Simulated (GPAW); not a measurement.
**Energy-loss spectra of AlN at finite momentum**

What would EELS show for AlN at finite q? The cell comes from an older database entry, whose edges can differ from later determinations, mostly by under a per cent.

Calculated with GPAW 26.7.0; DFT, LDA, plane-wave PAW (GPAW data sets), scalar-relativistic, RPA, finite momentum transfer.

The database entry behind the starting cell differs from later determinations by our own check (inner coordinate u about 0.002 short), so it need not match the best structure at ambient conditions.

**1. Starting point**

The structure is hexagonal, space group P6_3mc (No. 186). The conventional cell has a = 3.113 Å, b = 3.113 Å, c = 4.981 Å, α = 90.00°, β = 90.00°, γ = 120.00°. Nearest to Al lie 4 N at 1.89 Å. N has 4 Al at 1.89 Å nearest. Farther neighbours and most contacts between anions are not listed.

**2. Ground state**

First the ground state: is it a metal or has it a gap?

This step: DFT, LDA, plane-wave PAW (GPAW data sets), scalar-relativistic, ground state (GPAW 26.7.0).

File gs.py:

```python
from ase import Atoms
from ase.dft.bandgap import bandgap
from gpaw import GPAW, PW, FermiDirac

atoms = Atoms(['Al', 'Al', 'N', 'N'],
              cell=[[3.113000000011, 0.000000000000, 0.000000000000],
                    [-1.556500000006, 2.695937081990, 0.000000000000],
                    [0.000000000000, 0.000000000000, 4.981000000000]],
              scaled_positions=[[0.666666666667, 0.333333333333, 0.500000000000],
                                [0.333333333333, 0.666666666667, 0.000000000000],
                                [0.666666666667, 0.333333333333, 0.880000000000],
                                [0.333333333333, 0.666666666667, 0.380000000000]],
              pbc=[True, True, True])
atoms.calc = GPAW(mode=PW(500), xc='LDA', kpts={'size': (9, 9, 5), 'gamma': True},
                  occupations=FermiDirac(0.05), maxiter=150, txt='gs.txt')
print('energy (eV)', atoms.get_potential_energy())
print('Fermi level (eV)', atoms.calc.get_fermi_level())
print('valence electrons', atoms.calc.get_number_of_electrons())
print('gap (eV)', bandgap(atoms.calc, output=None)[0])
print('direct gap (eV)', bandgap(atoms.calc, direct=True, output=None)[0])
atoms.calc.write('gs.gpw')
```

Launch:

```console
$ OMP_NUM_THREADS=1 python gs.py
```

Numbers of over 12 decimals in the logs are rounded to 6 here.

The log of the run:

```text
__  _  _
 | _ |_)|_||  |
 |__||  | ||/\| - 26.7.0

Versions:
  Python: 3.12.14
  ASE:    3.29.0
  Numpy:  2.5.5
  Scipy:  1.18.1
  Libxc:  7.0.0

Input parameters:
  mode=PW(ecut=500.0),
  kpts=MonkhorstPack(size=(9, 9, 5), gamma=True),
  maxiter=150,
  occupations=Occupations(name='fermi-dirac', width=0.05, fixmagmom=False),
  xc=XC(name='LDA')

Diagonalizing LCAO Hamiltonian
Converting LCAO to pw mode

           N

[...]
|          1 |        -7.040 |     2.000 |
|          2 |        -0.178 |     2.000 |
[...]
|         12 |        16.829 |     0.000 |
|         13 |        18.793 |     0.000 |

Gap: 4.179 eV
Transition (v -> c):
  (s=0, k=0, n=7, [0.00, 0.00, 0.00]) -> (s=0, k=0, n=8, [0.00, 0.00, 0.00])
No difference between direct/indirect transitions

--- standard output ---
energy (eV) -31.586398
Fermi level (eV) 6.782405
valence electrons 16.0
gap (eV) 4.179112
direct gap (eV) 4.179112
[key lines of the parts left out:]
Converged in 8 steps
Free energy:     -31.586398
dipole moment: (-0.000008, 0.000004, -6.825044)  # |e|*Ang
```

Run time: 15 s. Hardware: 1 thread of Arm Neoverse V1, shared host; peak memory 0.16 GiB.

Numbers from this step:

| Property | Result |
| --- | --- |
| energy | -31.59 eV |
| Fermi energy | 6.782 eV |
| gap on the k-mesh | 4.179 eV |
| direct gap on the mesh | 4.179 eV |
| electrons | 16 |

There is a gap, 4.18 eV on this mesh (points off the mesh can give less).

**3. Bands for the response**

At the fixed density, many empty bands are solved on the mesh of the response, since the spectrum sums over them.

This step: DFT, LDA, plane-wave PAW (GPAW data sets), scalar-relativistic, bands at fixed density (GPAW 26.7.0).

File nscf.py:

```python
from ase.dft.bandgap import bandgap
from gpaw import GPAW, FermiDirac

calc = GPAW('gs.gpw').fixed_density(kpts={'size': (12, 12, 6), 'gamma': True}, nbands=36, convergence={'bands': 30},
                                    occupations=FermiDirac(0.001), txt='nscf.txt')
print('gap (eV)', bandgap(calc, output=None)[0])
print('direct gap (eV)', bandgap(calc, direct=True, output=None)[0])
print('top band over the Fermi level (eV)', min(calc.get_eigenvalues(kpt=k)[29] for k in range(len(calc.get_ibz_k_points()))) - calc.get_fermi_level())
calc.write('full.gpw', mode='all')
```

Launch:

```console
$ OMP_NUM_THREADS=1 python nscf.py
```

The log of the run:

```text
Diagonalizing LCAO Hamiltonian
Converting LCAO to pw mode
convergence criteria:
- Maximum integral of absolute [eigenst]ate change: 4e-08 eV^2 / valence electron
maximum number of iterations: 150

SCF iterations
|iter     |      energy | eigst |  dens |
|iter:   1||             | +3.05 |       |
|iter:   2||             | +1.46 |       |
|iter:   3||             | +0.11 |       |
[...]
|iter:   9||             | -6.35 |       |
|iter:  10||             | -7.05 |       |
|iter:  11||             | -7.60c|       |
SCF steps: 11
  __  _  _
 | _ |_)|_||  |
 |__||  | ||/\| - 26.7.0

Versions:
  Python: 3.12.14
  ASE:    3.29.0
  Numpy:  2.5.5
  Scipy:  1.18.1
  Libxc:  7.0.0

Input parameters:
  mode=PW(ecut=500.0),
  convergence={'bands': 30},
  gpts=array([18, 18, 27]),
  kpts=MonkhorstPack(size=(12, 12, 6), gamma=True),
  maxiter=150,
  nbands=36,
  occupations=Occupations(name='fermi-dirac', width=0.001, fixmagmom=False),
  parallel={},
  xc=XC(name='LDA')

--- standard output ---
gap (eV) 4.179112
direct gap (eV) 4.179112
top band over the Fermi level (eV) 27.403787
```

Elapsed: 87 s, on 1 thread; peak memory 0.24 GiB.

**4. Loss at finite momentum**

At finite momentum transfer the loss function −Im 1/ε shows plasmons and single-particle transitions.

This step: DFT, LDA, plane-wave PAW (GPAW data sets), scalar-relativistic, RPA, finite momentum transfer (GPAW 26.7.0).

File eels.py:

```python
import numpy as np
from gpaw.response.df import DielectricFunction

df = DielectricFunction('full.gpw', frequencies={'type': 'nonlinear', 'domega0': 0.03, 'omega2': 8},
                        ecut=80,
                        eta=0.15,
                        nbands=30,
                        txt='df.txt')
for i, q_c in enumerate([[0.0833333333, 0.0000000000, 0.0000000000], [0.2500000000, 0.0000000000, 0.0000000000], [0.5000000000, 0.0000000000, 0.0000000000]]):
    df.get_eels_spectrum(xc='RPA', q_c=np.array(q_c), filename=f'eels_{i}.csv')
```

Launch:

```console
$ OMP_NUM_THREADS=1 python eels.py
```

The log of the run:

```text
Using integrator: PointIntegrator
NonLinearFrequencyDescriptor(from 0.000 to 47.253 eV, 458 points)
Nonperiodic BCs:  [False False False]
Using integrator: PointIntegrator
NonLinearFrequencyDescriptor(from 0.000 to 47.253 eV, 458 points)
Nonperiodic BCs:  [False False False]

Calculating chi0 body with:
    Ground state adapter containing:
    Number of spins: 1
    Number of kpoints: 864
    Number of irreducible kpoints: 100
    Number of completely occupied states: 8
    Number of partially occupied states: 8

    Linear response parametrization:
    q_c: [0.0833333333, 0.0, 0.0]
    Number of frequency points: 458
    Planewave cutoff: 80.0
    Number of bands: 30
    Number of planewaves: 70
    Broadening (eta): 0.15

Integrating chi0 body.

Symmetries of q_c:
    Direct symmetries (Uq -> q): 2
    Indirect symmetries (TUq -> q): 0
In total 2 allowed symmetries.

468 groups of equivalent kpoints. 45.833333% reduction.

Integral kind: spectral function
```

It took 54 s on 1 thread; peak memory 0.32 GiB.

Numbers from this step:

| Quantity | Value |
| --- | --- |
| centre of weight of the strongest loss peak in the window | 21.50 eV |

The momentum lies along (0.87, 0.50, 0.00); shown as far as the bands summed reach, 27 eV. Table of loss function −Im 1/ε(q,E) by energy loss; read off at these points:

```csv
energy loss (eV),q = 0.19 Å⁻¹,q = 0.58 Å⁻¹,q = 1.17 Å⁻¹
0.0,0,0,0
1.0,7.3e-4,6.3e-4,4.7e-4
2.0,0.00155,0.00132,9.9e-4
3.0,0.00258,0.00215,0.00161
4.0,0.00448,0.00334,0.00251
5.0,0.0189,0.00683,0.00474
6.0,0.0333,0.0298,0.0261
7.0,0.0762,0.0823,0.0506
8.0,0.115,0.104,0.0681
9.0,0.197,0.119,0.0665
10.0,0.228,0.156,0.101
11.0,0.239,0.216,0.173
12.0,0.223,0.239,0.179
13.0,0.224,0.232,0.249
14.0,0.293,0.266,0.261
15.0,0.295,0.332,0.400
16.0,0.433,0.513,0.451
17.0,0.478,0.520,0.468
18.0,0.766,0.765,0.627
19.0,1.23,1.08,0.696
20.0,1.96,1.55,0.677
21.0,2.52,1.96,0.987
21.6,3.23,2.03,1.00
21.8,3.01,2.09,0.997
22.0,2.68,2.03,0.982
22.7,2.25,1.96,1.05
23.0,1.93,1.80,0.966
24.0,1.52,1.39,0.753
25.0,1.19,1.16,0.821
26.0,0.969,1.02,0.839
27.0,0.908,1.01,0.957
```

The loss function −Im 1/ε(q,E) (q = 0.19 Å⁻¹) has its highest peak at 21.6 eV.

**5. Summary of results**

| Property | Result |
| --- | --- |
| centre of weight of the strongest loss peak in the window (loss at finite momentum, q = 0.19 per Å) | 21.5 eV |

What this shows: At q = 0.19 Å⁻¹ the loss function has distinct maxima near 21.6 eV. Heights and fine structure depend on the k-mesh and the broadening typed. The window ends at 27 eV, and stronger loss can lie above it. Excitons are missing, and the LDA gap sets the onset of loss too low as a rule.

[Machine, clock and banner lines and Python warnings are left out of the logs.]

[Logs are printed without paths, hosts, clocks, repeated set-up lines and the standing remarks that a program may print on its own settings, such as how far it seeks lower states.]

[Hosts, paths, dates, database ids (printed as entryN), source tags and the programs' standing remarks are cut or masked in the printed files.]
